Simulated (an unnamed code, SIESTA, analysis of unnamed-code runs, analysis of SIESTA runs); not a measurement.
# H_i (on a bond, by Br) in LiBr (Fm-3m): how far do the levels depend on the basis, the k-points and the program? (SIESTA and the unnamed code), part 4 of 4

Question: at which Fermi levels does H_i (on a bond, by Br) in LiBr (Fm-3m) change its charge, and how much of the answer depends on the basis, the k-points and the program? The model is a cell of 54 host atoms with 1 H put in.

SIESTA and the unnamed code ; SIESTA numerical-orbital DFT, PBEsol, DZP basis, PseudoDojo 0.4.1 potentials converted to PSML; charged supercells in a uniform background, point-charge correction with alignment at far sites.

So far. Step 4 (Corrections and levels): So at this level: (+1/0) at 2.50 eV (2.70 without the correction) and (0/−1) at 3.45 eV (3.20 without the correction), in a gap of 5.54 eV. Step 5 (SIESTA, PBEsol, DZP, 2×2×2): Against the first level the gap goes from 5.54 to 5.54 eV, and the level that moves most, (0/−1), from 3.45 to 3.54 eV. Both gaps come from the dense mesh of the unit cell, so this step does not test the gap.

## Step 6: unnamed code, plane waves, PBEsol, k = ¼

Level of this step: plane-wave PAW DFT, PBEsol; relaxation of all atoms of a defect supercell at fixed charge in a uniform background (unnamed code).

To see what the orbital basis costs in accuracy, the cells go to a plane-wave program with the same functional and are relaxed once more there. Basis and potentials change, and the atoms may shift. The defect cells stay at one point at (¼, ¼, ¼).

input.yaml reads:

```yaml
crystal:
  lattice:
    - [0.001944, 8.040639, 8.040639]
    - [8.040639, 0.001944, 8.040639]
    - [8.040639, 8.040639, 0.001944]
  atoms:
    - { symbol: Li, position: [0.0037773093, -0.0043203981, -0.0042282189] }
    - { symbol: Br, position: [0.1660491104, 0.1663869762, 0.1663773975] }
[... 19 atom lines left out ...]
    - { symbol: Br, position: [0.5047438232, 0.1717867948, 0.4951275858] }
[... 5 atom lines left out ...]
    - { symbol: Br, position: [0.488486061, 0.5106204995, 0.5122555907] }
[... 11 atom lines left out ...]
    - { symbol: Br, position: [0.826978338, 0.1727950408, 0.4949480769] }
[... 3 atom lines left out ...]
    - { symbol: Br, position: [0.8270679985, 0.4950937166, 0.1728135455] }
    - { symbol: Li, position: [0.6996432801, 0.2990599765, 0.2981716482] }
[... 9 atom lines left out ...]
    - { symbol: H, position: [0.5820725526, 0.4197683477, 0.423346416] }
total_charge: 1
basis:
  ecutwfc: 420
  xc_grid: 2
hamiltonian:
  xc: pbesol
kpoints:
  mp_grid: { grid: [1, 1, 1], shift: [0.25, 0.25, 0.25] }
scf:
  occupations: { method: fermi_dirac, width: 0.01 }
  max_iter: 200
output:
  forces: true
  eigenvalues: unsolved
  write_density: true
  write_potential: true
  volumetric_format: npy
relax:
  f_tol: 0.04
  max_steps: 70
```

On the command line:

```
$ dft run input.yaml --threads 1 --pin off --max-ram 3768MiB --backend cpu --events-out ev --progress --plain --runs-dir out
```

Numbers of over 12 decimals in the logs are rounded to 6 here.

Output:

```text
[... repeated set-up lines and file paths are left out, and long positions are rounded to six places ...]
settings of this run that can trade accuracy for cost: output.eigenvalues: unsolved. Do not mix this run's numbers with those of runs without the same settings; the input reference describes each key
The last accepted step is kept in <dir> (removed where the run ends without a failure and the disk answers)
Engine: dft, aarch64-unknown-linux-gnu
Pseudopotentials: kind: paw
Pseudopotential: Li, paw, valence charge 3, recommended cutoff 420 eV (normal), Li.paw
Pseudopotential: Br, paw, valence charge 7, recommended cutoff 420 eV (normal), Br.paw
Pseudopotential: H, paw, valence charge 1, recommended cutoff 420 eV (normal), H.paw
Functional definition: PBEsol
  exchange = pbesol_x
  correlation = pbesol_c
Crystal: 55 atoms, lattice volume = 1039.308 Å³
Basis set: ecut = 420 eV, 20179 PW (Γ), exchange–correlation on 160×160×160 points (8 copies of the dense FFT grid, shifted against one another)
Bands: 190, of which v1, the nominal top of the filled ones, is band 135 counted from 1 (134 counted from 0)
Symmetry: 1 space group operations
Space group: P1 (ITA 1), of the structure as read, at distance tolerance 1.0e-4 Å
k-points: 1
Non-local potential: Li, projectors of the file, l = 0: 3, l = 1: 2, l = 2: 1
Non-local potential: Br, projectors of the file, l = 0: 2, l = 1: 2, l = 2: 2
Non-local potential: H, projectors of the file, l = 0: 2, l = 1: 1
PAW form: soft (Blöchl's): semilocal exchange-correlation on the pseudo side does not see the compensation charge
PAW frozen core: Br, regenerated for the run's functional, and the local potential with it (the file was generated under x = pbe(κ = 0.804, μ = 0.219515), c = pbe(β = 0.066725))
PAW one-centre angular grid: Li, 110 points (default); XC on 64 Gauss nodes
PAW one-centre angular grid: Br, 110 points (default); XC on 64 Gauss nodes
PAW one-centre angular grid: H, 110 points (default); XC on 64 Gauss nodes
Initial density: superposition of atomic densities (neutral atoms scaled as one to the charged cell's electrons: chi_scale 0, normalization atom), corrected by the library's trained network
Initial wavefunctions: pseudopotential atomic-orbital guess
Functional: x = pbesol(κ = 0.804, μ = 0.123457), c = pbesol(β = 0.046)
SCF iter   1: F=—  HF=-79466.947358 eV  |F-HF|=—  |Δ(HF+E_count)|=         —  Δρ=2.46e-3  dr2=1.49e-1  ethr=1.77e-3  ⟨swp⟩=8.0  Hψ=995  notcnv=0  defer=35
preconditioner: auto → Resta (q_TF=auto, 2.179 Å⁻¹)  ε∞=3.0  [insulator: Δε(μ)=3.708 eV  Ē_g=12.027 eV  σ=0.010 eV  W_gap=1.00  n_scr=168 (ndim 8)  ℏωp=16.9 eV  f_vac=0.000  D(μ)=0.00/eV (n_scr^D=0)  ε∞_Penn≈3.0]
SCF iter   2: F=—  HF=-79466.909859 eV  |F-HF|=—  |Δ(HF+E_count)|=   3.75e-2  Δρ=1.26e-3  dr2=3.48e-2  ethr=5.51e-5  ⟨swp⟩=3.0  Hψ=422  notcnv=0  defer=48
SCF iter   3: F=—  HF=-79466.896613 eV  |F-HF|=—  |Δ(HF+E_count)|=   1.32e-2  Δρ=3.60e-4  dr2=2.59e-3  ethr=1.29e-5  ⟨swp⟩=4.0  Hψ=271  notcnv=0  defer=48
SCF iter   4: F=—  HF=-79466.895973 eV  |F-HF|=—  |Δ(HF+E_count)|=   6.40e-4  Δρ=9.56e-5  dr2=1.40e-4  ethr=9.58e-7  ⟨swp⟩=3.0  Hψ=417  notcnv=0  defer=48
iter 5 did not close the SCF: its close was put off for the readings that it lacked (scf_convergence_deferred on its scf_iter line)
SCF iter   5: F=-79466.895979 eV  HF=-79466.895980 eV  |F-HF|=1.41e-6  |Δ(HF+E_count)|=   6.92e-6  Δρ=2.32e-5  dr2=7.70e-6  ethr=5.20e-8  ⟨swp⟩=2.0  Hψ=242  notcnv=0  defer=48
SCF iter   6: F=-79466.895981 eV  HF=-79466.895981 eV  |F-HF|=1.24e-7  |Δ(HF+E_count)|=   7.72e-7  Δρ=6.01e-6  dr2=5.76e-7  ethr=2.85e-9  ⟨swp⟩=9.0  Hψ=1303  notcnv=0
SCF 1 converged in 6 iterations: F = -79466.895981 eV  dr2 = 5.76e-7
[... from here on, the SCF cycles and remarks between the steps are left out, and one step in 2 is shown ...]
relax step   1: F+E_penalty+E_count = -79466.89598102 eV  Δ(F+E_penalty+E_count) = +0.000e0 eV  max|allowed force component| = 2.127e-1 eV/Å  Δτ_max = 0.0000 Å  (6 SCF iters, dr2 threshold 4.00e-5 eV, accepted)
relax step   2: F+E_penalty+E_count = -79466.90415580 eV  Δ(F+E_penalty+E_count) = -8.175e-3 eV  max|allowed force component| = 1.067e-1 eV/Å  Δτ_max = 0.0840 Å  (5 SCF iters, dr2 threshold 2.83e-6 eV, accepted)
relax step   4: F+E_penalty+E_count = -79466.93671635 eV  Δ(F+E_penalty+E_count) = -1.536e-2 eV  max|allowed force component| = 1.666e-1 eV/Å  Δτ_max = 0.1185 Å  (6 SCF iters, accepted)
relax step   6: F+E_penalty+E_count = -79467.08560272 eV  Δ(F+E_penalty+E_count) = -9.280e-2 eV  max|allowed force component| = 3.298e-1 eV/Å  Δτ_max = 0.1967 Å  (4 SCF iters, dr2 threshold 7.26e-5 eV, accepted)
relax step   8: F+E_penalty+E_count = -79467.27832991 eV  Δ(F+E_penalty+E_count) = -9.243e-2 eV  max|allowed force component| = 3.845e-1 eV/Å  Δτ_max = 0.1954 Å  (4 SCF iters, dr2 threshold 1.00e-4 eV, accepted)
relax step  10: F+E_penalty+E_count = -79467.39957179 eV  Δ(F+E_penalty+E_count) = -2.547e-2 eV  max|allowed force component| = 1.108e-1 eV/Å  Δτ_max = 0.1965 Å  (7 SCF iters, accepted)
relax step  12: F+E_penalty+E_count = -79467.40586195 eV  Δ(F+E_penalty+E_count) = -2.286e-3 eV  max|allowed force component| = 5.606e-3 eV/Å  Δτ_max = 0.0194 Å  (5 SCF iters, accepted)
SCF converged after 5 iterations
Free energy (F): -79467.405862 eV
Harris-Foulkes:  -79467.405862 eV  (|F-HF|=2.81e-8)
Internal energy: -79467.405862 eV  (E = F + TS)
E sigma→0 (E₀):  -79467.405862 eV
Fermi energy:    4.896082 eV
--- Per-component energies (eV) ---
  E_band       = -2587.149631
  E_kinetic    = 4232.532406
  E_local      = -8060.225969  (includes V_loc(G=0)·N_el)
  E_nonlocal   = 1015.219272
  E_hartree    = 2036.682525
  E_xc         = -7379.743638
  E_vxc        = -3216.669698  (∫ρ·V_xc dr)
  E_paw        = -60005.520616  (= ΣΔE_a)
  E_vpaw       = -631.370628  (= ΣTr[D̂ρ^β])
  E_aug_tail   = -0.000545  (compensation charges beyond the density's cutoff)
  E_ewald      = -11308.840596
  E_core_change = 2.491299  (= ΣΔE_core)
  E_smearing   = -0.000000  (= −TS)
  E_closure    = -0.000000  (closes the sum)
  E_deformation_potential = 11.454366  (in the stress; not in F)
  Σ components = -79467.405862   (vs F -79467.405862, Δ=0.00e0)
--- Forces (eV/Å), atoms counted from 1 ---
  atom   1  Li    -0.00027234    -0.00011295    -0.00008922
  atom   2  Br    -0.00235857    -0.00098811     0.00268630
  [... 19 atoms left out ...]
  atom  22  Br    -0.00286088    -0.00050050    -0.00307204
  [... 3 atoms left out ...]
  atom  26  Br    -0.00107690    -0.00407687    -0.00003931
  [... 1 atom left out ...]
  atom  28  Br     0.00393470    -0.00397948     0.00002534
  atom  29  Li    -0.00110489     0.00067033     0.00003730
  [... 3 atoms left out ...]
  atom  33  Li     0.00003913    -0.00092448    -0.00052218
  [... 6 atoms left out ...]
  atom  40  Br    -0.00560358     0.00489180    -0.00007262
  [... 3 atoms left out ...]
  atom  44  Br    -0.00190044    -0.00176560     0.00357532
  atom  45  Li     0.00550816     0.00344555    -0.00009608
  [... 5 atoms left out ...]
  atom  51  Li    -0.00132217     0.00146208    -0.00007208
  [... 3 atoms left out ...]
  atom  55  H     -0.00108783     0.00249760    -0.00010174
  max |Σ_I F_I| component: 1.49e-5 eV/Å
--- Band table (eV) ---
  k-point 0: bands = ["-41.0163", "-41.0160", "-40.9735", "-40.9728", [... 182 left out ...] "11.6027", "11.6193", "11.6276", "11.6527"]
--- Relaxed structure (12 steps of the walk, 12 accepted, 0 SCFs on fresh bases) ---
  F+E_penalty+E_count = -79467.40586195 eV   max|allowed force component| = 5.606e-3 eV/Å
  atoms:
    - { symbol: Li, position: [7.153376075530341e-6, -0.000387, -0.001859] }
    - { symbol: Br, position: [0.161175, 0.166315, 0.168677] }
    [... 19 atoms left out ...]
    - { symbol: Br, position: [0.499514, 0.168661, 0.495384] }
    [... 3 atoms left out ...]
    - { symbol: Br, position: [0.494883, 0.504472, 0.161518] }
    [... 1 atom left out ...]
    - { symbol: Br, position: [0.515275, 0.484319, 0.498209] }
    - { symbol: Li, position: [0.326420, 0.326851, 0.671416] }
    [... 3 atoms left out ...]
    - { symbol: Li, position: [0.322929, 0.676419, 0.320381] }
    [... 6 atoms left out ...]
    - { symbol: Br, position: [0.814584, 0.185008, 0.498170] }
    [... 3 atoms left out ...]
    - { symbol: Br, position: [0.830940, 0.499935, 0.163795] }
    - { symbol: Li, position: [0.665131, 0.333575, 0.297609] }
    [... 5 atoms left out ...]
    - { symbol: Li, position: [0.672760, 0.673179, 0.324959] }
    [... 3 atoms left out ...]
    - { symbol: H, position: [0.664885, 0.334723, 0.498154] }
settings of this run that can trade accuracy for cost: output.eigenvalues: unsolved. Do not mix this run's numbers with those of runs without the same settings; the input reference describes each key
```

Wall time 5.6 min (1 thread of Arm Neoverse V1, shared host); peak memory 1.3 GiB.

```
charge  moment (μB)    outcome  structures computed  largest displacement of a host atom from its site (Å)  lowest empty less highest filled level (eV)     time
    +1            0  converged                   12                                                   0.40                                         4.39  5.6 min
    −1            0  converged                   16                                                   0.70                                         3.91  7.4 min
     0            1  converged                   12                                                   0.14                                         1.47   13 min
```

The new relaxations moved atoms by at most 1.81 Å, enough that the two programs may not describe the same structure in every state.

By state, in eV; the first energy still holds the atoms taken out or put in:

| charge | moment (μB) | energy over the host, electrons at the valence top | point-charge term | potential shift at far sites | its spread | correction |
| --- | --- | --- | --- | --- | --- | --- |
| −1 | 0 | -10.950 | 0.163 | 0.029 | 0.074 | 0.134 |
| 0 | 1 | -13.110 | 0.000 | - | - | 0.000 |
| +1 | 0 | -16.239 | 0.163 | 0.024 | 0.069 | 0.187 |

Against the first level the gap goes from 5.54 to 5.11 eV, and the level that moves most, (0/−1), from 3.45 to 2.29 eV; the structures changed too, so the states may differ in kind. Charge 0 is not the lowest at any Fermi level, so the levels next to it are not crossed: the charge changes at (+1/−1), 2.62 eV.

## Step 7: Side by side

Gap and levels in eV, each above its own valence top, and the processor time of the defect runs (shared machines):

```csv
level of method,gap,(+1/0),(0/−1),runs,core time
"SIESTA, PBEsol, DZP, k = ¼",5.54,2.50,3.45,relaxations,–
"SIESTA, PBEsol, DZP, 2×2×2",5.54,2.53,3.54,single points,–
"unnamed code, plane waves, PBEsol, k = ¼",5.11,2.94,2.29,relaxations,26 min
```

Formation energies in eV with the Fermi level at the valence top and the elements as references, each run at its own level:

| level of method | +1 | 0 | −1 |
| --- | --- | --- | --- |
| SIESTA, PBEsol, DZP, k = ¼ | 0.15 | 2.65 | 6.11 |
| SIESTA, PBEsol, DZP, 2×2×2 | 0.16 | 2.69 | 6.23 |
| unnamed code, plane waves, PBEsol, k = ¼ | -0.44 | 2.50 | 4.79 |

## Step 8: Outcome

| Property | Result |
| --- | --- |
| gap of the host (SIESTA, PBEsol) | 5.54 eV |
| largest difference in a level, orbitals against plane waves | 1.16 eV |
| difference in the gap, orbitals less plane waves | 0.43 eV |
| formation energy, orbitals less plane waves | 0.15 to 1.31 eV |
| largest shift of a level that keeps clear of the band edges, SIESTA, PBEsol, DZP, 2×2×2 | 0.09 eV |
| level (plus 1/0), SIESTA, PBEsol, DZP, k = ¼ | 2.50 eV above the valence top |
| level (0/minus 1), SIESTA, PBEsol, DZP, k = ¼ | 3.45 eV above the valence top |
| level (plus 1/minus 1), the unnamed code, plane waves, PBEsol, k = ¼ | 2.62 eV above the valence top |

In words: At the level trusted most (unnamed code, plane waves, PBEsol, k = ¼) the charge changes at 2.62 eV (+1/−1) above the valence top, in a gap of 5.11 eV. Orbitals and plane waves agree on the levels within 1.16 eV ((0/−1) differs most) and on the gap within 0.43 eV; for the levels that is more than basis and potentials usually give: a state may differ in structure or in where its carrier sits. Formation energies differ by 0.15 to 1.31 eV. Going to PBEsol, DZP, 2×2×2 moves the levels that keep clear of the band edges by at most 0.09 eV. Only the charges −1, 0 and +1 were placed; others may be stable too. With an energy shift of 0.02 Ry the orbitals are short, and the error of so confined a basis cancels only in part between crystal, metal and molecule, so SIESTA's formation energies here are rough. Limits: one k-point off the zone centre stands for the whole zone; PBEsol makes the gap too small and tends to spread out bound carriers.

[Logs are printed without paths, hosts, clocks, repeated set-up lines and the standing remarks that a program may print on its own settings, such as how far it seeks lower states.]

[Hosts, paths, dates, database ids (printed as entryN), source tags and the programs' standing remarks are cut or masked in the printed files.]

[For some hosts the program warned that the k-mesh of the response run may be too coarse for force constants and the static dielectric constant; such warnings are not shown here.]

[Charge tables in the logs are Mulliken or Hirshfeld populations, whose sizes and signs can differ; where basis functions stand at a vacancy, SIESTA counts their charge against the missing atom's valence.]

[In relaxation paths of CP2K, step 0 can be the structure after the first move, since the trajectory file begins there, and the last row can be the final structure solved once more.]
